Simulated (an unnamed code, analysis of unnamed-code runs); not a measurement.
**Hyperfine coupling of the V_K centre in BaF2 (PBE0)**

How near does this set-up come to the measured hyperfine coupling? Subject: V_K centre in BaF2. Set-up: PBE0, 96-site cell, PBE lattice, 420 eV, k: the zone centre alone, relaxed with the hybrid. The model is a cell of 96 host atoms. The isotropic coupling follows from the spin density at the nucleus, the nuclear g-factor and the total spin. Exact exchange opens the gap, stiffens bonds and lessens the self-interaction error, at many times the cost.

**The experiment.** 19F of the F2- molecule, contact part, printed as 269 G: 753.9 MHz, by EPR (spin resonance) (quoted in “Geometry and charge distribution of H centres in the fluorite structure”, 1981, S Parker, K S Song, C R A Catlow and A M Stoneham, quoting earlier work (1974)).

Method: plane-wave PAW DFT, PBE0; relaxation of all atoms of a defect supercell, in the unnamed code.

In doubt: the hybrid run may have settled on a false gap or state (step 2), so the values of those runs are not to be relied on.

### Step 1. Starting point

The cell holds 96 atoms: 32 Ba and 64 F. Cell: a = 12.492 Å, b = 12.492 Å, c = 12.492 Å, α = 90.0°, β = 90.0°, γ = 90.0°. It derives from BaF2 (space group Fm-3m). Nearest the centre at fractional (0.250, 0.375, 0.375): F12 at 0.99 Å, F6 at 0.99 Å, Ba27 at 2.21 Å, Ba16 at 2.21 Å, F8 at 3.49 Å, F7 at 3.49 Å, F10 at 3.49 Å, F9 at 3.49 Å. The cell carries charge +1.

The host's primitive cell comes from a first run (plane-wave PAW DFT, PBE; relaxation of the host's cell and atoms): vectors of 4.417, 4.417 and 4.417 Å. That is 20.31 Å³ an atom, 2.2 % over the diffraction cell's volume. The supercell is built on it.

### Step 2. Relaxation, charge +1

Every later number rests on the structure around the defect, so the atoms are relaxed at the host's lattice first.

relax/input.yaml reads:

```yaml
relax:
  f_tol: 0.02
  max_steps: 80
  escape_saddle: false
crystal:
  lattice:
    - [12.4919824, 0.0, 0.0]
    - [0.0, 12.4919824, 0.0]
    - [0.0, 0.0, 12.4919824]
  atoms:
    - { symbol: Ba, position: [0.0, 0.0, 0.0] }
    - { symbol: Ba, position: [0.0, 0.25, 0.25] }
    - { symbol: Ba, position: [0.25, 0.0, 0.25] }
    - { symbol: Ba, position: [0.25, 0.25, 0.0] }
    - { symbol: F, position: [0.125, 0.125, 0.125] }
    - { symbol: F, position: [0.171029524, 0.375, 0.375] }
    - { symbol: F, position: [0.375, 0.125, 0.375] }
    - { symbol: F, position: [0.375, 0.375, 0.125] }
    - { symbol: F, position: [0.125, 0.125, 0.375] }
    - { symbol: F, position: [0.125, 0.375, 0.125] }
    - { symbol: F, position: [0.375, 0.125, 0.125] }
    - { symbol: F, position: [0.328970476, 0.375, 0.375] }
    - { symbol: Ba, position: [0.0, 0.0, 0.5] }
[... 2 atom lines left out ...]
    - { symbol: Ba, position: [0.25, 0.25, 0.5] }
    - { symbol: F, position: [0.125, 0.125, 0.625] }
[... 2 atom lines left out ...]
    - { symbol: F, position: [0.375, 0.375, 0.625] }
[... 1 atom line left out ...]
    - { symbol: F, position: [0.125, 0.375, 0.625] }
    - { symbol: F, position: [0.375, 0.125, 0.625] }
[... 1 atom line left out ...]
    - { symbol: Ba, position: [0.0, 0.5, 0.0] }
    - { symbol: Ba, position: [0.0, 0.75, 0.25] }
    - { symbol: Ba, position: [0.25, 0.5, 0.25] }
[... 1 atom line left out ...]
    - { symbol: F, position: [0.125, 0.625, 0.125] }
[... 1 atom line left out ...]
    - { symbol: F, position: [0.375, 0.625, 0.375] }
[... 1 atom line left out ...]
    - { symbol: F, position: [0.125, 0.625, 0.375] }
[... 1 atom line left out ...]
    - { symbol: F, position: [0.375, 0.625, 0.125] }
[... 1 atom line left out ...]
    - { symbol: Ba, position: [0.0, 0.5, 0.5] }
[... 1 atom line left out ...]
    - { symbol: Ba, position: [0.25, 0.5, 0.75] }
    - { symbol: Ba, position: [0.25, 0.75, 0.5] }
    - { symbol: F, position: [0.125, 0.625, 0.625] }
[... 5 atom lines left out ...]
    - { symbol: F, position: [0.375, 0.625, 0.625] }
[... 2 atom lines left out ...]
    - { symbol: Ba, position: [0.5, 0.25, 0.25] }
[... 3 atom lines left out ...]
    - { symbol: F, position: [0.625, 0.375, 0.375] }
    - { symbol: F, position: [0.875, 0.125, 0.375] }
    - { symbol: F, position: [0.875, 0.375, 0.125] }
    - { symbol: F, position: [0.625, 0.125, 0.375] }
    - { symbol: F, position: [0.625, 0.375, 0.125] }
[... 1 atom line left out ...]
    - { symbol: F, position: [0.875, 0.375, 0.375] }
    - { symbol: Ba, position: [0.5, 0.0, 0.5] }
    - { symbol: Ba, position: [0.5, 0.25, 0.75] }
[... 5 atom lines left out ...]
    - { symbol: F, position: [0.875, 0.375, 0.625] }
[... 1 atom line left out ...]
    - { symbol: F, position: [0.625, 0.375, 0.625] }
[... 2 atom lines left out ...]
    - { symbol: Ba, position: [0.5, 0.5, 0.0] }
    - { symbol: Ba, position: [0.5, 0.75, 0.25] }
[... 4 atom lines left out ...]
    - { symbol: F, position: [0.875, 0.625, 0.375] }
[... 1 atom line left out ...]
    - { symbol: F, position: [0.625, 0.625, 0.375] }
[... 3 atom lines left out ...]
    - { symbol: Ba, position: [0.5, 0.5, 0.5] }
[... 10 atom lines left out ...]
    - { symbol: F, position: [0.875, 0.875, 0.875] }
total_charge: 1
basis:
  ecutwfc: 420
  xc_grid: 2
hamiltonian:
  xc: pbe0
kpoints:
  mp_grid: { grid: [1, 1, 1] }
magnetization:
  spin_polarized: true
  initial_magnetization: 1
  spin_locking: { lock_magnetization: hard }
scf:
  occupations: { method: fermi_dirac, width: 0.01 }
  max_iter: 120
output:
  forces: true
checkpoint:
  write: "../relax.run"
  compress: false
  write_wavefunctions: true
  write_every: 100000
```

Run with:

```sh
$ dft run input.yaml --threads 32 --pin off --max-ram 131891MiB --backend cuda --events-out ev --progress --plain --runs-dir out
```

Numbers of over 12 decimals in the logs are rounded to 6 here.

Log:

```text
Engine: dft, aarch64-unknown-linux-gnu
[...]
Pseudopotential: Ba, paw, valence charge 10, recommended cutoff 420 eV (normal), Ba.paw
Pseudopotential: F, paw, valence charge 7, recommended cutoff 420 eV (normal), F.paw
Functional definition: PBE0
[...]
Crystal: 96 atoms, lattice volume = 1949.369 Å³
Basis set: ecut = 420 eV, 38089 PW (Γ), exchange–correlation on 180×180×180 points (8 copies of the dense FFT grid, shifted against one another)
Bands: 480, of which v1, the nominal top of the filled ones, is band 384 counted from 1 (383 counted from 0)
[...]
Space group: Cmmm (ITA 65), of the structure as read, at distance tolerance 1.2e-4 Å
[...]
k-points: 1
[...]
Functional: x = pbe(κ = 0.804, μ = 0.219515), c = pbe(β = 0.066725), warm-up for x = 0.75 pbe(κ = 0.804, μ = 0.219515) + 0.25 exact, c = pbe(β = 0.066725)
[...]
relax step   5: F+E_penalty+E_count = -242438.59591486 eV  Δ(F+E_penalty+E_count) = -5.271e-3 eV  max|allowed force component| = 1.804e-2 eV/Å  Δτ_max = 0.0237 Å  (14 SCF iters, accepted)
hybrid SCF converged: 3 outer / 14 inner (+0 warm-up), last move |dexx| = 1.83e-8 eV, tail = 3.46e-9 eV
Magnetization: 1.0000 μB (384.0000 up, 383.0000 down)
Absolute magnetization: 1.1389 μB (∫|ρ↑−ρ↓|, with the PAW one-centre terms)
[...]
Free energy (F): -242438.595915 eV
[...]
Fermi energy:    2.821120 (↑ 5.706187, ↓ 2.817674) eV
--- Per-component energies (eV) ---
[...]
--- Forces (eV/Å), atoms counted from 1 ---
[...]
--- Band table (eV) ---
[...]
--- Relaxed structure (5 steps of the walk, 5 accepted, 0 SCFs on fresh bases) ---
[...]
```

Wall time 61 s (1 × NVIDIA GB200 with 32 threads of Arm Neoverse V2, shared host); peak memory 3 GiB.

The steps of the relaxation:

```csv
step,energy less that of the first step (eV),largest force component (eV/Å)
1,0.0000,2.8215
2,-1.2325,0.4168
3,-1.4107,0.0891
4,-1.4269,0.0509
5,-1.4321,0.0180
```

The atoms that moved most (Å):

```csv
atom,dx,dy,dz,length
Ba16,0.000,-0.215,0.215,0.305
Ba27,0.000,0.215,-0.215,0.305
F54,-0.140,0.000,0.000,0.140
F60,0.140,0.000,0.000,0.140
F23,0.038,-0.085,0.085,0.127
F35,0.038,0.085,-0.085,0.127
F29,-0.038,0.085,-0.085,0.127
F17,-0.038,-0.085,0.085,0.127
```

The atoms nearest to the centre after the run:

```csv
atom,distance (Å)
F12,0.979
F6,0.979
Ba27,2.513
Ba16,2.513
F20,3.462
F22,3.462
F33,3.462
F31,3.462
F8,3.462
F9,3.462
F10,3.462
F7,3.462
```

This step gave:

- free energy: -242438.5959 eV
- total moment: 1 μB
- integral of the absolute spin density: 1.139 μB
- spin contamination: 0.006627

The relaxation ends 15 meV an atom lower, with a largest force component of 0.018 eV/Å.

### Step 3. Contact spin densities

The relaxed structure is kept, and the final numbers are taken at the final level and k-points.

This step: plane-wave PAW DFT, PBE0; single point of a defect supercell.

point/input.yaml reads:

```yaml
crystal:
  lattice:
    - [12.4919824, 0.0, 0.0]
    - [0.0, 12.4919824, 0.0]
    - [0.0, 0.0, 12.4919824]
  atoms:
    - { symbol: Ba, position: [-0.000238908, -0.00047571, -0.00047571] }
    - { symbol: Ba, position: [-0.002418726, 0.245107474, 0.245107474] }
[... 3 atom lines left out ...]
    - { symbol: F, position: [0.171623452, 0.375, 0.375] }
    - { symbol: F, position: [0.376842338, 0.128652431, 0.379194745] }
    - { symbol: F, position: [0.376842338, 0.379194745, 0.128652431] }
    - { symbol: F, position: [0.123157662, 0.128652431, 0.379194745] }
    - { symbol: F, position: [0.123157662, 0.379194745, 0.128652431] }
[... 1 atom line left out ...]
    - { symbol: F, position: [0.328376548, 0.375, 0.375] }
[... 3 atom lines left out ...]
    - { symbol: Ba, position: [0.25, 0.232745511, 0.517254489] }
[... 3 atom lines left out ...]
    - { symbol: F, position: [0.376842338, 0.370805255, 0.621347569] }
[... 1 atom line left out ...]
    - { symbol: F, position: [0.123157662, 0.370805255, 0.621347569] }
[... 4 atom lines left out ...]
    - { symbol: Ba, position: [0.25, 0.517254489, 0.232745511] }
[... 3 atom lines left out ...]
    - { symbol: F, position: [0.376842338, 0.621347569, 0.370805255] }
[... 1 atom line left out ...]
    - { symbol: F, position: [0.123157662, 0.621347569, 0.370805255] }
[... 62 atom lines left out ...]
    - { symbol: F, position: [0.875260711, 0.875, 0.875] }
total_charge: 1
basis:
  ecutwfc: 420
  xc_grid: 2
hamiltonian:
  xc: pbe0
kpoints:
  mp_grid: { grid: [1, 1, 1] }
magnetization:
  spin_polarized: true
  initial_magnetization: 1
  spin_locking: { lock_magnetization: hard }
scf:
  occupations: { method: fermi_dirac, width: 0.01 }
  max_iter: 120
output:
  forces: true
  efg: {}
  eigenvalues: true
checkpoint:
  read: "../relax.run"
```

Log:

```text
Ba: output.efg is read without spin–orbit coupling, which moves field gradients at and beside such atoms by some per cent and up to a factor of two; PAW files take it under magnetization.noncollinear  [...]
[...]
Crystal: 96 atoms, lattice volume = 1949.369 Å³
Basis set: ecut = 420 eV, 38089 PW (Γ), exchange–correlation on 180×180×180 points (8 copies of the dense FFT grid, shifted against one another)
Bands: 480, of which v1, the nominal top of the filled ones, is band 384 counted from 1 (383 counted from 0)
[...]
k-points: 1
[...]
hybrid outer 2: dexx = +1.182e-11 eV, tail = 2.85e-10 eV, Δε = 4.73e-6 eV (about 1.16e-5 eV left of the loop's levels), ΔF = 1.27e-5 eV/Å (tail 1.90e-4)
[...]
Magnetization: 1.0000 μB (384.0000 up, 383.0000 down)
Absolute magnetization: 1.1389 μB (∫|ρ↑−ρ↓|, with the PAW one-centre terms)
[...]
Free energy (F): -242438.595915 eV
[...]
Fermi energy:    2.821112 (↑ 5.706185, ↓ 2.817666) eV
[...]
--- Forces (eV/Å), atoms counted from 1 ---
[...]
--- PAW observables at the nuclei: V_zz in 10²¹ V/m², potentials from the cell's mean, atoms counted from 1 ---
[...]
--- Band table (eV) ---
[...]
```

The job ended after 15 s (1 × NVIDIA GB200 with 32 threads; peak memory 2.9 GiB; 76 s of CPU time).

Numbers from this step:

```
free energy                           : -242438.5959 eV
total moment                          : 1 μB
integral of the absolute spin density : 1.139 μB
spin contamination                    : 0.006627
```

The largest moments in the atoms' spheres: F6 0.48, F12 0.48, Ba27 0.00, Ba16 0.00, Ba85 0.00, Ba2 0.00 μB.

Contact couplings A = (2/3) μ0 ge μB gN μN ρs / (2S h), for each element's most abundant magnetic isotope:

```csv
atom,isotope,distance from the centre (Å),contact spin density (e/Å³),A (MHz)
F6,19F,0.98,0.906,564.7
F12,19F,0.98,0.906,564.7
Ba16,137Ba,2.51,-0.153,-11.3
Ba27,137Ba,2.51,-0.153,-11.3
F17,19F,4.81,-0.00130,-0.8
F23,19F,4.81,-0.00130,-0.8
F29,19F,4.81,-0.00130,-0.8
F35,19F,4.81,-0.00130,-0.8
F54,19F,4.54,0.00127,0.8
F60,19F,4.54,0.00127,0.8
```

### Step 4. Outcome

* 19F of the F2- molecule, contact part: 564.7 MHz
* integral of the absolute spin density: 1.14 μB
* time of the whole chain: 78 s on 32 threads and a graphics card

19F of the F2- molecule, contact part: computed 564.7 MHz, measured 753.9 MHz; 189.2 MHz (25 %) below the measurement. Only the isotropic (Fermi contact) part is computed, with core polarisation; no vibrational averaging. Limits: the zone centre alone is a coarse sampling for this cell.

[Logs are printed without paths, hosts, clocks, repeated set-up lines and the standing remarks that a program may print on its own settings, such as how far it seeks lower states.]

[Hosts, paths, dates, database ids (printed as entryN), source tags and the programs' standing remarks are cut or masked in the printed files.]

[For some hosts the program warned that the k-mesh of the response run may be too coarse for force constants and the static dielectric constant; such warnings are not shown here.]
